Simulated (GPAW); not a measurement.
# Energy-loss spectra of BaF2 (Frankdicksonite) at finite momentum

What would EELS show for BaF2 (Frankdicksonite) at finite q?

Main program and level: GPAW 26.7.0; DFT, LDA, plane-wave PAW (GPAW data sets), scalar-relativistic, RPA, finite momentum transfer.

This is a report of a sequence of runs, with most program output left out.

**1. The structure**

It takes space group Fm-3m (No. 225, cubic). Conventional cell: a = 6.200 Å, b = 6.200 Å, c = 6.200 Å, α = 90.00°, β = 90.00°, γ = 90.00°. Nearest to Ba lie 8 F at 2.68 Å. Nearest to F lie 4 Ba at 2.68 Å. Farther neighbours and most contacts between anions are not listed.

**2. Ground state**

First the ground state: is it a metal or has it a gap?

This step: DFT, LDA, plane-wave PAW (GPAW data sets), scalar-relativistic, ground state (GPAW 26.7.0).

Contents of gs.py:

```python
from ase import Atoms
from ase.dft.bandgap import bandgap
from gpaw import GPAW, PW, FermiDirac

atoms = Atoms(['Ba', 'F', 'F'],
              cell=[[0.000000000000, 3.100050000000, 3.100050000000],
                    [3.100050000000, 0.000000000000, 3.100050000000],
                    [3.100050000000, 3.100050000000, 0.000000000000]],
              scaled_positions=[[0.000000000000, 0.000000000000, 0.000000000000],
                                [0.750000000000, 0.750000000000, 0.750000000000],
                                [0.250000000000, 0.250000000000, 0.250000000000]],
              pbc=[True, True, True])
atoms.calc = GPAW(mode=PW(500), xc='LDA', kpts={'size': (6, 6, 6), 'gamma': True},
                  occupations=FermiDirac(0.05), maxiter=150, txt='gs.txt')
print('energy (eV)', atoms.get_potential_energy())
print('Fermi level (eV)', atoms.calc.get_fermi_level())
print('valence electrons', atoms.calc.get_number_of_electrons())
print('gap (eV)', bandgap(atoms.calc, output=None)[0])
print('direct gap (eV)', bandgap(atoms.calc, direct=True, output=None)[0])
atoms.calc.write('gs.gpw')
```

Run with:

```sh
OMP_NUM_THREADS=1 python gs.py
```

Elapsed: 7.8 s, on 1 thread of Arm Neoverse V1, shared host; peak memory 0.14 GiB.

This step gave:

```
energy                 : -18.31 eV
Fermi energy           : 3.683 eV
gap on the k-mesh      : 6.420 eV
direct gap on the mesh : 6.491 eV
electrons              : 24
```

There is a gap, 6.42 eV on this mesh (points off the mesh can give less).

**3. Bands for the response**

The response needs many more empty bands than the density does.

This step: DFT, LDA, plane-wave PAW (GPAW data sets), scalar-relativistic, bands at fixed density (GPAW 26.7.0).

Contents of nscf.py:

```python
from ase.dft.bandgap import bandgap
from gpaw import GPAW, FermiDirac

calc = GPAW('gs.gpw').fixed_density(kpts={'size': (8, 8, 8), 'gamma': True}, nbands=62, convergence={'bands': 56},
                                    occupations=FermiDirac(0.001), txt='nscf.txt')
print('gap (eV)', bandgap(calc, output=None)[0])
print('direct gap (eV)', bandgap(calc, direct=True, output=None)[0])
print('top band over the Fermi level (eV)', min(calc.get_eigenvalues(kpt=k)[55] for k in range(len(calc.get_ibz_k_points()))) - calc.get_fermi_level())
calc.write('full.gpw', mode='all')
```

Run with:

```sh
OMP_NUM_THREADS=1 python nscf.py
```

Elapsed: 95 s, on 1 thread; peak memory 0.2 GiB.

Read-outs, printed or worked out from the files:

```
gap on the k-mesh : 6.404 eV
```

**4. Loss at finite momentum**

The inverse dielectric function at finite momentum is what electrons and inelastic X-rays measure.

This step: DFT, LDA, plane-wave PAW (GPAW data sets), scalar-relativistic, RPA, finite momentum transfer (GPAW 26.7.0).

Contents of eels.py:

```python
import numpy as np
from gpaw.response.df import DielectricFunction

df = DielectricFunction('full.gpw', frequencies={'type': 'nonlinear', 'domega0': 0.03, 'omega2': 8},
                        ecut=50,
                        eta=0.15,
                        nbands=56,
                        txt='df.txt')
for i, q_c in enumerate([[0.1250000000, 0.0000000000, 0.0000000000], [0.2500000000, 0.0000000000, 0.0000000000], [0.3750000000, 0.0000000000, 0.0000000000]]):
    df.get_eels_spectrum(xc='RPA', q_c=np.array(q_c), filename=f'eels_{i}.csv')
```

Run with:

```sh
OMP_NUM_THREADS=1 python eels.py
```

The job ended after 57 s (1 thread; peak memory 0.31 GiB).

Numbers from this step:

```
centre of weight of the strongest loss peak in the window : 26.27 eV
```

The loss function −Im 1/ε(q,E) has structure finer than the step of the table below, so its rows give means over 1 eV, whole bins alone (the curve runs from 0 to 36 eV). Peaks (eV: height): q = 0.22 Å⁻¹ 12.8: 0.870, 19.0: 0.511, 26.8: 1.56; q = 0.44 Å⁻¹ 13.0: 0.773, 19.0: 0.524, 26.8: 1.41; q = 0.66 Å⁻¹ 13.1: 0.607, 19.0: 0.517, 24.5: 1.06, 26.8: 1.20, 30.7: 0.849.

The momentum lies along (-0.58, 0.58, 0.58). Table of loss function −Im 1/ε(q,E) by energy loss; means over each step:

```csv
energy loss (eV),q = 0.22 Å⁻¹,q = 0.44 Å⁻¹,q = 0.66 Å⁻¹
1,5.1e-4,4.8e-4,4.3e-4
2,0.00106,9.9e-4,8.9e-4
3,0.00171,0.00160,0.00144
4,0.00256,0.00239,0.00214
5,0.00387,0.00358,0.00321
6,0.00735,0.00631,0.00547
7,0.0342,0.0291,0.0236
8,0.0783,0.0842,0.0855
9,0.0940,0.0864,0.0823
10,0.216,0.189,0.166
11,0.419,0.403,0.357
12,0.440,0.392,0.325
13,0.642,0.568,0.455
14,0.346,0.308,0.266
15,0.372,0.342,0.296
16,0.282,0.279,0.265
17,0.208,0.211,0.212
18,0.285,0.276,0.269
19,0.416,0.419,0.408
20,0.309,0.297,0.275
21,0.302,0.303,0.293
22,0.335,0.334,0.326
23,0.573,0.572,0.551
24,0.950,0.883,0.776
25,1.33,1.14,0.947
26,1.26,1.10,0.944
27,1.33,1.26,1.10
28,1.01,1.00,0.939
29,0.934,0.923,0.873
30,0.767,0.768,0.745
31,0.849,0.832,0.782
32,0.770,0.747,0.705
33,0.763,0.772,0.766
34,0.680,0.689,0.689
35,0.584,0.622,0.654
```

**5. Summary of results**

| Quantity | Value |
| --- | --- |
| centre of weight of the strongest loss peak in the window (loss at finite momentum, q = 0.22 per Å) | 26.3 eV |

**Reading.** At q = 0.22 Å⁻¹ the loss function has distinct maxima near 12.9 eV, 26.8 eV, 28.9 eV and 30.9 eV. Heights and fine structure depend on the k-mesh and the broadening typed. Spin-orbit coupling is left out although heavy atoms are present. The window ends at 36 eV, and stronger loss can lie above it. Excitons are missing, and the LDA gap sets the onset of loss too low as a rule.

[Machine, clock and banner lines and Python warnings are left out of the logs.]

[Logs are printed without paths, hosts, clocks, repeated set-up lines and the standing remarks that a program may print on its own settings, such as how far it seeks lower states.]

[Hosts, paths, dates, database ids (printed as entryN), source tags and the programs' standing remarks are cut or masked in the printed files.]
